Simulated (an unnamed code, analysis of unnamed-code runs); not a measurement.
## Ag_Zn (0) in a 64-atom cell of ZnS (F-43m)

Aim: the structure, spin and electronic states of Ag_Zn in ZnS (F-43m) with charge 0. The model is a cell of 64 host atoms with 1 Zn taken out and 1 Ag put in.

Program: the unnamed code. Level of theory: plane-wave PAW DFT, r2SCAN; relaxation and single points of a defect supercell. Results are calculated unless marked as measured.

In doubt: warnings of the run leave room for a lower electronic state, so energies may not be the lowest and differences between runs may mislead.

**1. The structure**

The cell holds 64 atoms: 31 Zn, 32 S and 1 Ag. Its edges and angles: a = 10.777 Å, b = 10.777 Å, c = 10.777 Å, α = 90.0°, β = 90.0°, γ = 90.0°. It derives from ZnS (space group F-43m). Nearest the centre at fractional (0.500, 0.500, 0.500): Ag57 at 0.00 Å, S8 at 2.33 Å, S46 at 2.33 Å, S31 at 2.33 Å, S53 at 2.33 Å, Zn27 at 3.81 Å, Zn19 at 3.81 Å, Zn12 at 3.81 Å.

Known beforehand: the electronic dielectric constant, 6.09, and the static one, 8.64, computed on the host (DFPT, PBEsol, on the LDA cell), and a cell off the functional's own equilibrium shifts the ionic part.

The cell's shortest repeat is 10.8 Å.

The total moment is held at 1 μB.

**2. Relaxation, r2SCAN**

Each atom starts 0.05 Å or so off its site in a random direction: a symmetric start keeps its symmetry, and would miss off-centre moves and Jahn–Teller distortions. Forces are taken at the zone centre alone. The electron count is odd, so at least one spin is unpaired; this run locks the moment at 1 μB.

Input file q0_M1.relax_smeared/input.yaml:

```yaml
crystal:
  lattice:
    - [10.77715928, 0.0, 0.0]
    - [0.0, 0.0, -10.77715928]
    - [0.0, 10.77715928, 0.0]
  atoms:
    - { symbol: Zn, position: [0.0, 0.0, 0.0] }
    - { symbol: Zn, position: [0.0, 0.25, 0.25] }
    - { symbol: Zn, position: [0.25, 0.0, 0.25] }
    - { symbol: Zn, position: [0.25, 0.25, 0.0] }
    - { symbol: S, position: [0.125, 0.125, 0.375] }
    - { symbol: S, position: [0.125, 0.375, 0.125] }
    - { symbol: S, position: [0.375, 0.125, 0.125] }
    - { symbol: S, position: [0.375, 0.375, 0.375] }
    - { symbol: Zn, position: [0.0, 0.0, 0.5] }
    - { symbol: Zn, position: [0.0, 0.25, 0.75] }
    - { symbol: Zn, position: [0.25, 0.0, 0.75] }
    - { symbol: Zn, position: [0.25, 0.25, 0.5] }
    - { symbol: S, position: [0.125, 0.125, 0.875] }
    - { symbol: S, position: [0.125, 0.375, 0.625] }
    - { symbol: S, position: [0.375, 0.125, 0.625] }
    - { symbol: S, position: [0.375, 0.375, 0.875] }
    - { symbol: Zn, position: [0.0, 0.5, 0.0] }
    - { symbol: Zn, position: [0.0, 0.75, 0.25] }
    - { symbol: Zn, position: [0.25, 0.5, 0.25] }
    - { symbol: Zn, position: [0.25, 0.75, 0.0] }
    - { symbol: S, position: [0.125, 0.625, 0.375] }
    - { symbol: S, position: [0.125, 0.875, 0.125] }
    - { symbol: S, position: [0.375, 0.625, 0.125] }
    - { symbol: S, position: [0.375, 0.875, 0.375] }
    - { symbol: Zn, position: [0.0, 0.5, 0.5] }
    - { symbol: Zn, position: [0.0, 0.75, 0.75] }
    - { symbol: Zn, position: [0.25, 0.5, 0.75] }
    - { symbol: Zn, position: [0.25, 0.75, 0.5] }
    - { symbol: S, position: [0.125, 0.625, 0.875] }
    - { symbol: S, position: [0.125, 0.875, 0.625] }
    - { symbol: S, position: [0.375, 0.625, 0.625] }
    - { symbol: S, position: [0.375, 0.875, 0.875] }
    - { symbol: Zn, position: [0.5, 0.0, 0.0] }
    - { symbol: Zn, position: [0.5, 0.25, 0.25] }
    - { symbol: Zn, position: [0.75, 0.0, 0.25] }
    - { symbol: Zn, position: [0.75, 0.25, 0.0] }
    - { symbol: S, position: [0.625, 0.125, 0.375] }
    - { symbol: S, position: [0.625, 0.375, 0.125] }
    - { symbol: S, position: [0.875, 0.125, 0.125] }
    - { symbol: S, position: [0.875, 0.375, 0.375] }
    - { symbol: Zn, position: [0.5, 0.0, 0.5] }
    - { symbol: Zn, position: [0.5, 0.25, 0.75] }
    - { symbol: Zn, position: [0.75, 0.0, 0.75] }
    - { symbol: Zn, position: [0.75, 0.25, 0.5] }
    - { symbol: S, position: [0.625, 0.125, 0.875] }
    - { symbol: S, position: [0.625, 0.375, 0.625] }
    - { symbol: S, position: [0.875, 0.125, 0.625] }
    - { symbol: S, position: [0.875, 0.375, 0.875] }
    - { symbol: Zn, position: [0.5, 0.5, 0.0] }
    - { symbol: Zn, position: [0.5, 0.75, 0.25] }
    - { symbol: Zn, position: [0.75, 0.5, 0.25] }
    - { symbol: Zn, position: [0.75, 0.75, 0.0] }
    - { symbol: S, position: [0.625, 0.625, 0.375] }
    - { symbol: S, position: [0.625, 0.875, 0.125] }
    - { symbol: S, position: [0.875, 0.625, 0.125] }
    - { symbol: S, position: [0.875, 0.875, 0.375] }
    - { symbol: Ag, position: [0.5, 0.5, 0.5] }
    - { symbol: Zn, position: [0.5, 0.75, 0.75] }
    - { symbol: Zn, position: [0.75, 0.5, 0.75] }
    - { symbol: Zn, position: [0.75, 0.75, 0.5] }
    - { symbol: S, position: [0.625, 0.625, 0.875] }
    - { symbol: S, position: [0.625, 0.875, 0.625] }
    - { symbol: S, position: [0.875, 0.625, 0.625] }
    - { symbol: S, position: [0.875, 0.875, 0.875] }
  host:
    repeats: [2, 2, 2]
    atoms:
      - { symbol: Zn, position: [0.0, 0.0, 0.0] }
      - { symbol: Zn, position: [0.0, 0.5, 0.5] }
      # ... 6 more atoms of the perfect host
basis:
  ecutwfc: 500
  xc_grid: 2
hamiltonian:
  xc: r2scan
kpoints:
  mp_grid: { grid: [1, 1, 1] }
magnetization:
  spin_polarized: true
  initial_magnetization: 1
  spin_locking: { lock_magnetization: hard }
scf:
  occupations: { method: fermi_dirac, width: 0.01 }
  max_iter: 60
output:
  forces: true
  charged_corrections:
    epsilon: 6.09
    static_epsilon: 8.64
    defect_position: [0.5, 0.5, 0.5]
relax:
  f_tol: 0.01
  max_steps: 80
  random_displacement: { amplitude: 0.05, seed: 7656 }
checkpoint:
  write: "../q0_M1.relax_smeared.run"
  compress: false
  write_wavefunctions: true
  write_every: 100000
```

Launch:

```
dft run input.yaml --threads 4 --pin off --max-ram 14131MiB --backend cpu --events-out ev --progress --plain --runs-dir out
```

Numbers of over 12 decimals in the logs are rounded to 6 here.

What it wrote:

```text
[... repeated set-up lines and file paths are left out, and long positions are rounded to six places ...]
Warning: This run holds its total moment fixed (magnetization.spin_locking.lock_magnetization: hard) and mixes its density by anderson or broyden (scf.mixing.algorithm, typed or taken by auto). [...]
Engine: dft, aarch64-unknown-linux-gnu
Pseudopotentials: kind: paw
Pseudopotential: Zn, paw, valence charge 12, recommended cutoff 500 eV (meta_gga), Zn.paw
Pseudopotential: S, paw, valence charge 6, recommended cutoff 500 eV (meta_gga), S.paw
Pseudopotential: Ag, paw, valence charge 19, recommended cutoff 500 eV (meta_gga), Ag.paw
Functional definition: r2SCAN
  parameter k0 = 0.174
  parameter k1 = 0.065
  parameter a1 = 4.9479
  exchange = r2scan_x(k0 = k0, k1 = k1, a1 = a1)
  correlation = r2scan_c
Crystal: 64 atoms, lattice volume = 1251.736 Å³
Basis set: ecut = 500 eV, 31799 PW (Γ), exchange–correlation on 160×160×160 points (8 copies of the dense FFT grid, shifted against one another)
Bands: 356, of which v1, the nominal top of the filled ones, is band 292 counted from 1 (291 counted from 0)
Symmetry: 1 space group operations
k-points: 1
Non-local potential: Zn, projectors of the file, l = 0: 2, l = 1: 2, l = 2: 3, l = 3: 1
Non-local potential: S, projectors of the file, l = 0: 2, l = 1: 2, l = 2: 2
Non-local potential: Ag, projectors of the file, l = 0: 3, l = 1: 2, l = 2: 2, l = 3: 1
PAW form: soft (Blöchl's): semilocal exchange-correlation on the pseudo side does not see the compensation charge
PAW frozen core: Zn, regenerated for the run's functional (the file was generated under x = pbe(κ = 0.804, μ = 0.219515), c = pbe(β = 0.066725))
PAW frozen core: S, regenerated for the run's functional (the file was generated under x = pbe(κ = 0.804, μ = 0.219515), c = pbe(β = 0.066725))
PAW frozen core: Ag, regenerated for the run's functional (the file was generated under x = pbe(κ = 0.804, μ = 0.219515), c = pbe(β = 0.066725))
PAW one-centre angular grid: Zn, 590 points (default); XC on 261 of its mesh's 2673 points in the sphere
PAW one-centre angular grid: S, 302 points (default); XC on 160 Gauss nodes
PAW one-centre angular grid: Ag, 590 points (default); XC on 160 Gauss nodes
Initial density: superposition of atomic densities (chi_scale 0.1, normalization cell, long waves kept (reshape's long-wave potential 0.22 eV rms))
Starting moments: Σ|m| = 1 μB on 64 of 64 sites
Initial wavefunctions: pseudopotential atomic-orbital guess
Functional: x = r2scan, c = r2scan; τ floored in thin density (d = 2e-4 eV/Å³)
SCF iter   1: F=—  HF=-139746.497640 eV  |F-HF|=—  |Δ(HF+E_count)|=         —  Δρ=2.96e-2 (↑2.51e-2 ↓2.96e-2)  dr2=2.82e1  dr2_τ=1.60e-1  dr2_m=2.43e-1  M=1.000 μB ∫|m|=1.045 μB  β_m=1.20  ethr=3.10e-3  ⟨swp⟩=5.0  Hψ=2470  notcnv=0  defer=60
preconditioner: auto → Resta (q_TF=auto, 2.402 Å⁻¹)  ε∞=5.5  [insulator: Δε(μ)=0.029 eV  Ē_g=11.836 eV  σ=0.010 eV  W_gap=0.61  n_scr=256 (ndim 8)  ℏωp=25.2 eV  f_vac=0.000  D(μ)=31.34/eV (n_scr^D=202)  ε∞_Penn≈5.5]
spin=Collinear: Resta preconditioning applied to the charge; magnetization (m = ρ↑ − ρ↓) channel mixes plain (no charge-response kernel on spin).
SCF iter   2: F=—  HF=-139743.460774 eV  |F-HF|=—  |Δ(HF+E_count)|=    3.04e0  Δρ=1.58e-2 (↑1.58e-2 ↓1.50e-2)  dr2=8.51e0  dr2_τ=2.46e-2  dr2_m=4.76e-2  M=1.000 μB ∫|m|=1.103 μB  β_m=1.20  ethr=3.10e-3  ⟨swp⟩=2.0  Hψ=1419  notcnv=0  defer=112  κ⁻¹=1.0e0(r=1)
SCF iter   3: F=—  HF=-139743.266623 eV  |F-HF|=—  |Δ(HF+E_count)|=   1.94e-1  Δρ=8.00e-3 (↑8.00e-3 ↓7.93e-3)  dr2=2.37e0  dr2_τ=7.19e-3  dr2_m=1.40e-2  M=1.000 μB ∫|m|=1.184 μB  β_m=1.20  ethr=1.46e-3  ⟨swp⟩=2.0  Hψ=841  notcnv=0  defer=112  κ⁻¹=7.2e-2(r=2)
SCF iter   4: F=—  HF=-139743.228519 eV  |F-HF|=—  |Δ(HF+E_count)|=   3.81e-2  Δρ=3.77e-3 (↑3.24e-3 ↓3.77e-3)  dr2=5.27e-1  dr2_τ=2.46e-3  dr2_m=1.21e-2  M=1.000 μB ∫|m|=1.145 μB  β_m=1.20  ethr=4.07e-4  ⟨swp⟩=2.0  Hψ=1310  notcnv=0  defer=112  κ⁻¹=2.4e-2(r=3)
SCF iter   5: F=—  HF=-139743.308306 eV  |F-HF|=—  |Δ(HF+E_count)|=   7.98e-2  Δρ=3.95e-3 (↑2.03e-3 ↓3.95e-3)  dr2=4.58e-1  dr2_τ=1.93e-3  dr2_m=1.85e-2  M=1.000 μB ∫|m|=1.149 μB  β_m=1.20  ethr=9.04e-5  ⟨swp⟩=2.0  Hψ=1309  notcnv=0  defer=112  κ⁻¹=5.1e-3(r=4)
SCF iter   6: F=—  HF=-139743.309594 eV  |F-HF|=—  |Δ(HF+E_count)|=   1.29e-3  Δρ=3.65e-3 (↑2.04e-3 ↓3.65e-3)  dr2=4.21e-1  dr2_τ=1.59e-3  dr2_m=1.29e-2  M=1.000 μB ∫|m|=1.149 μB  β_m=1.20  ethr=7.86e-5  ⟨swp⟩=1.0  Hψ=600  notcnv=0  defer=112  κ⁻¹=1.2e-4(r=5)
SCF iter   7: F=—  HF=-139743.287865 eV  |F-HF|=—  |Δ(HF+E_count)|=   2.17e-2  Δρ=1.04e-3 (↑9.82e-4 ↓1.04e-3)  dr2=3.68e-2  dr2_τ=6.45e-4  dr2_m=3.88e-3  M=1.000 μB ∫|m|=1.184 μB  β_m=1.20  ethr=7.23e-5  ⟨swp⟩=3.0  Hψ=1215  notcnv=0  defer=112  κ⁻¹=3.2e-5(r=6)
SCF iter   8: F=—  HF=-139743.307267 eV  |F-HF|=—  |Δ(HF+E_count)|=   1.94e-2  Δρ=2.49e-3 (↑5.45e-4 ↓2.49e-3)  dr2=9.95e-2  dr2_τ=1.24e-3  dr2_m=1.75e-2  M=1.000 μB ∫|m|=1.133 μB  β_m=1.20  ethr=6.31e-6  ⟨swp⟩=2.0  Hψ=1310  notcnv=0  defer=112  κ⁻¹=3.1e-5(r=7)
SCF iter   9: F=—  HF=-139743.312384 eV  |F-HF|=—  |Δ(HF+E_count)|=   5.12e-3  Δρ=2.13e-3 (↑5.55e-4 ↓2.13e-3)  dr2=7.60e-2  dr2_τ=8.35e-4  dr2_m=1.16e-2  M=1.000 μB ∫|m|=1.119 μB  β_m=1.20  ethr=6.31e-6  ⟨swp⟩=2.5  Hψ=1203  notcnv=0  defer=112  κ⁻¹=2.4e-5(r=8)
SCF iter  10: F=—  HF=-139743.313599 eV  |F-HF|=—  |Δ(HF+E_count)|=   1.22e-3  Δρ=1.87e-3 (↑5.36e-4 ↓1.87e-3)  dr2=5.99e-2  dr2_τ=6.31e-4  dr2_m=8.71e-3  M=1.000 μB ∫|m|=1.117 μB  β_m=1.20  ethr=6.31e-6  ⟨swp⟩=2.0  Hψ=996  notcnv=0  defer=112  κ⁻¹=6.3e-5(r=8)
SCF iter  11: F=—  HF=-139743.315541 eV  |F-HF|=—  |Δ(HF+E_count)|=   1.94e-3  Δρ=1.16e-3 (↑4.85e-4 ↓1.16e-3)  dr2=2.50e-2  dr2_τ=2.39e-4  dr2_m=2.82e-3  M=1.000 μB ∫|m|=1.127 μB  β_m=1.20  ethr=6.31e-6  ⟨swp⟩=3.0  Hψ=1203  notcnv=0  defer=112  κ⁻¹=8.0e-5(r=8)
SCF iter  12: F=—  HF=-139743.316648 eV  |F-HF|=—  |Δ(HF+E_count)|=   1.11e-3  Δρ=6.91e-4 (↑4.25e-4 ↓6.91e-4)  dr2=1.14e-2  dr2_τ=7.48e-5  dr2_m=7.01e-4  M=1.000 μB ∫|m|=1.139 μB  β_m=1.20  ethr=4.29e-6  ⟨swp⟩=2.5  Hψ=1201  notcnv=0  defer=112  κ⁻¹=1.2e-4(r=8)
SCF iter  13: F=—  HF=-139743.317091 eV  |F-HF|=—  |Δ(HF+E_count)|=   4.43e-4  Δρ=4.95e-4 (↑3.64e-4 ↓4.95e-4)  dr2=6.93e-3  dr2_τ=3.09e-5  dr2_m=2.00e-4  M=1.000 μB ∫|m|=1.134 μB  β_m=1.20  ethr=1.96e-6  ⟨swp⟩=2.0  Hψ=1199  notcnv=0  defer=112  κ⁻¹=1.2e-4(r=8)
SCF iter  14: F=—  HF=-139743.317345 eV  |F-HF|=—  |Δ(HF+E_count)|=   2.54e-4  Δρ=2.14e-4 (↑1.91e-4 ↓2.14e-4)  dr2=1.09e-3  dr2_τ=7.63e-6  dr2_m=7.32e-5  M=1.000 μB ∫|m|=1.128 μB  β_m=1.20  ethr=1.19e-6  ⟨swp⟩=2.0  Hψ=1200  notcnv=0  defer=112  κ⁻¹=1.2e-4(r=8)
[...]
SCF iter   4: F=—  HF=-139744.556330 eV  |F-HF|=—  |Δ(HF+E_count)|=   3.90e-6  Δρ=1.92e-5 (↑1.02e-5 ↓1.92e-5)  dr2=8.54e-6  dr2_τ=6.14e-8  dr2_m=6.49e-7  M=1.000 μB ∫|m|=1.177 μB  β_m=1.20  ethr=2.62e-9  ⟨swp⟩=2.0  Hψ=1183  notcnv=0  defer=112  κ⁻¹=6.1e-3(r=3)
SCF iter   5: F=—  HF=-139744.556331 eV  |F-HF|=—  |Δ(HF+E_count)|=   1.96e-7  Δρ=1.83e-5 (↑1.04e-5 ↓1.83e-5)  dr2=8.24e-6  dr2_τ=4.99e-8  dr2_m=4.87e-7  M=1.000 μB ∫|m|=1.177 μB  β_m=1.20  ethr=1.47e-9  ⟨swp⟩=1.5  Hψ=606  notcnv=0  defer=112  κ⁻¹=1.3e-4(r=4)
SCF iter   6: F=—  HF=-139744.556331 eV  |F-HF|=—  |Δ(HF+E_count)|=   1.02e-7  Δρ=7.45e-6 (↑7.45e-6 ↓7.33e-6)  dr2=1.68e-6  dr2_τ=1.05e-8  dr2_m=1.70e-8  M=1.000 μB ∫|m|=1.177 μB  β_m=1.20  ethr=1.41e-9  ⟨swp⟩=2.0  Hψ=1183  notcnv=0  defer=112  κ⁻¹=7.9e-5(r=5)
SCF iter   7: F=—  HF=-139744.556331 eV  |F-HF|=—  |Δ(HF+E_count)|=   4.22e-7  Δρ=8.16e-6 (↑3.01e-6 ↓8.16e-6)  dr2=1.33e-6  dr2_τ=1.52e-8  dr2_m=1.99e-7  M=1.000 μB ∫|m|=1.177 μB  β_m=1.20  ethr=2.88e-10  ⟨swp⟩=2.0  Hψ=1183  notcnv=0  defer=112  κ⁻¹=7.9e-5(r=6)
SCF iter   8: F=—  HF=-139744.556331 eV  |F-HF|=—  |Δ(HF+E_count)|=   1.79e-7  Δρ=2.42e-6 (↑1.66e-6 ↓2.42e-6)  dr2=2.22e-7  dr2_τ=1.10e-9  dr2_m=8.42e-9  M=1.000 μB ∫|m|=1.177 μB  β_m=1.20  ethr=2.28e-10  ⟨swp⟩=2.0  Hψ=1183  notcnv=0  defer=112  κ⁻¹=5.7e-5(r=7)
SCF iter   9: F=—  HF=-139744.556331 eV  |F-HF|=—  |Δ(HF+E_count)|=   1.26e-8  Δρ=1.11e-6 (↑1.08e-6 ↓1.11e-6)  dr2=6.04e-8  dr2_τ=1.70e-10  dr2_m=7.75e-10  M=1.000 μB ∫|m|=1.177 μB  β_m=1.20  ethr=1.72e-11  ⟨swp⟩=4.0  Hψ=2469  notcnv=0  κ⁻¹=4.9e-5(r=8)
SCF iter  10: F=—  HF=-139744.556331 eV  |F-HF|=—  |Δ(HF+E_count)|=   5.36e-9  Δρ=4.99e-7 (↑3.36e-7 ↓4.99e-7)  dr2=7.18e-9  dr2_τ=8.13e-11  dr2_m=6.80e-10  M=1.000 μB ∫|m|=1.177 μB  β_m=1.20  ethr=1.04e-11  ⟨swp⟩=3.0  Hψ=1834  notcnv=0  κ⁻¹=1.5e-4(r=8)
SCF iter  11: F=-139744.556331 eV  HF=-139744.556331 eV  |F-HF|=1.28e-9  |Δ(HF+E_count)|=   2.44e-9  Δρ=3.17e-7 (↑1.98e-7 ↓3.17e-7)  dr2=2.68e-9  dr2_τ=2.32e-11  dr2_m=2.07e-10  M=1.000 μB ∫|m|=1.177 μB  ethr=1.23e-12  ⟨swp⟩=3.0  Hψ=1640  notcnv=0
SCF 7 converged in 11 iterations: F = -139744.556331 eV  dr2 = 2.68e-9
relax step   7: F+E_penalty+E_count = -139744.55633133 eV  Δ(F+E_penalty+E_count) = -9.201e-5 eV  max|allowed force component| = 3.549e-3 eV/Å  Δτ_max = 0.0023 Å  (11 SCF iters, accepted)
NSCF: frozen V_eff on 1 k-points
the band table was solved once a step of the walk had ended and its energy, with any forces and stress, was formed, with the checks that follow a solve (2693 applications of the Hamiltonian). They found nothing against the state; [...]
iter 1 solved again at ethr=1.00e-12 eV; its pass at ethr=3.10e-3 eV (dr2=2.67e-9 eV) is discarded
SCF iter   1: F=—  HF=-139744.556331 eV  |F-HF|=—  |Δ(HF+E_count)|=         —  Δρ=3.17e-7 (↑1.98e-7 ↓3.17e-7)  dr2=2.68e-9  dr2_τ=2.33e-11  dr2_m=2.07e-10  M=1.000 μB ∫|m|=1.177 μB  β_m=1.20  ethr=1.00e-12  ⟨swp⟩=2.0  Hψ=2476  notcnv=0
SCF iter   2: F=-139744.556331 eV  HF=-139744.556331 eV  |F-HF|=6.69e-10  |Δ(HF+E_count)|=   1.34e-9  Δρ=3.23e-7 (↑1.72e-7 ↓3.23e-7)  dr2=3.52e-9  dr2_τ=1.46e-11  dr2_m=1.25e-10  M=1.000 μB ∫|m|=1.177 μB  ethr=1.00e-12  ⟨swp⟩=3.0  Hψ=1305  notcnv=0
SCF 8 converged in 2 iterations: F = -139744.556331 eV  dr2 = 3.52e-9
NSCF: frozen V_eff on 1 k-points
the band table was solved once a step of the walk had ended and its energy, with any forces and stress, was formed, with the checks that follow a solve (2045 applications of the Hamiltonian). They found nothing against the state; [...]
SCF converged after 2 iterations
Stability not checked: this state was not tested for a lower state beside it, because the mixer in use, unlike msr1, does not test its closes by its own steps (another_mixer; see scf.mixing.algorithm and scf.lower_state_search)
Magnetization: 1.0000 μB (292.0000 up, 291.0000 down)
Absolute magnetization: 1.1797 μB (∫|ρ↑−ρ↓|, with the PAW one-centre terms)
Spin contamination: 0.0013 ħ² per cell (⟨S²⟩ above its minimum at these occupations)
Per-site moments (μB) at R_I (Å): [(0.00118239, 0.961976), (0.00129398, 0.961828), (0.00123445, 0.960887), [... 61 left out ...]
Free energy (F): -139744.556331 eV
Harris-Foulkes:  -139744.556331 eV  (|F-HF|=6.69e-10)
Internal energy: -139744.554453 eV  (E = F + TS)
E sigma→0 (E₀):  -139744.555392 eV
Entropy (-TS):   -0.001878 eV (-0.029 meV/atom)
Fermi energy:    6.007305 (↑ 7.187740, ↓ 6.007285) eV
--- Per-component energies (eV) ---
  E_band       = -418.830135
  E_kinetic    = 8008.346973
  E_local      = -66746.218814  (includes V_loc(G=0)·N_el)
  E_nonlocal   = 20153.285919
  E_hartree    = 28098.576619
  E_xc         = -6961.995175
  E_vxc        = -4956.009135  (∫ρ·V_xc dr)
  E_paw        = -80788.262393  (= ΣΔE_a)
  E_vpaw       = -13326.293870  (= ΣTr[D̂ρ^β])
  E_aug_tail   = -0.002157  (compensation charges beyond the density's cutoff)
  E_vtau       = 250.907482  (kinetic-family band-sum trace: ∫τ·v_τ [+ j·A + Jᵃ·Aᵃ] dr)
  E_ewald      = -41498.602397
  E_core_change = -9.683027  (= ΣΔE_core)
  E_smearing   = -0.001878  (= −TS)
  E_closure    = -0.000000  (closes the sum)
  Σ components = -139744.556331   (vs F -139744.556331, Δ=0.00e0)
--- Forces (eV/Å), atoms counted from 1 ---
  atom   1  Zn     0.00000352    -0.00007868    -0.00012017
  atom   2  Zn     0.00046514     0.00014833    -0.00048834
  [... 5 atoms left out ...]
  atom   8  S      0.00148244     0.00142841    -0.00016816
  [... 3 atoms left out ...]
  atom  12  Zn     0.00045792     0.00026329     0.00079877
  [... 6 atoms left out ...]
  atom  19  Zn     0.00054947    -0.00124769    -0.00333533
  [... 7 atoms left out ...]
  atom  27  Zn     0.00106006     0.00034454     0.00022500
  [... 3 atoms left out ...]
  atom  31  S      0.00021962     0.00058660     0.00154128
  [... 10 atoms left out ...]
  atom  42  Zn     0.00221707     0.00092039     0.00115809
  [... 1 atom left out ...]
  atom  44  Zn    -0.00007377    -0.00085203     0.00071968
  [... 1 atom left out ...]
  atom  46  S     -0.00053158     0.00000688     0.00059412
  [... 6 atoms left out ...]
  atom  53  S     -0.00115496    -0.00058975     0.00023968
  [... 3 atoms left out ...]
  atom  57  Ag    -0.00234352    -0.00072561     0.00048329
  [... 7 atoms left out ...]
  max |Σ_I F_I| component: 4.71e-3 eV/Å
--- Band table (eV) ---
  k-point 0 ↑: bands = ["-87.2259", "-49.9315", "-49.9297", "-49.7167", [... 348 left out ...] "12.9089", "12.9443", "13.0666", "13.0731"]
  k-point 0 ↓: bands = ["-87.0639", "-49.7135", "-49.7129", "-49.6570", [... 348 left out ...] "12.9172", "12.9582", "13.0686", "13.0806"]
--- Relaxed structure (7 steps of the walk, 7 accepted, 0 SCFs on fresh bases) ---
  F+E_penalty+E_count = -139744.55633133 eV   max|allowed force component| = 3.549e-3 eV/Å
  atoms:
    - { symbol: Zn, position: [4.877110851526267e-5, -0.000221, 0.000533] }
    - { symbol: Zn, position: [-0.000931, 0.250771, 0.251523] }
    [... 5 atoms left out ...]
    - { symbol: S, position: [0.370773, 0.365596, 0.366339] }
    [... 3 atoms left out ...]
    - { symbol: Zn, position: [0.250909, 0.249058, 0.499735] }
    [... 6 atoms left out ...]
    - { symbol: Zn, position: [0.250897, 0.498911, 0.249788] }
    [... 7 atoms left out ...]
    - { symbol: Zn, position: [0.250893, 0.500589, 0.751267] }
    [... 3 atoms left out ...]
    - { symbol: S, position: [0.370768, 0.633999, 0.634727] }
    [... 10 atoms left out ...]
    - { symbol: Zn, position: [0.499787, 0.246093, 0.754233] }
    [... 1 atom left out ...]
    - { symbol: Zn, position: [0.749200, 0.249017, 0.501344] }
    [... 1 atom left out ...]
    - { symbol: S, position: [0.629387, 0.365498, 0.634829] }
    [... 6 atoms left out ...]
    - { symbol: S, position: [0.629390, 0.634084, 0.366253] }
    [... 3 atoms left out ...]
    - { symbol: Ag, position: [0.500304, 0.499812, 0.500550] }
    [... 7 atoms left out ...]
```

It took 14 min on 4 threads of Arm Neoverse V1, shared host; peak memory 3.8 GiB.

(Continued in part 2 of 2.)

[Logs are printed without paths, hosts, clocks, repeated set-up lines and the standing remarks that a program may print on its own settings, such as how far it seeks lower states.]

[Hosts, paths, dates, database ids (printed as entryN), source tags and the programs' standing remarks are cut or masked in the printed files.]

[A defect's name tells the site on which it was built; relaxed atoms can leave that site.]

[For some hosts the program warned that the k-mesh of the response run may be too coarse for force constants and the static dielectric constant; such warnings are not shown here.]
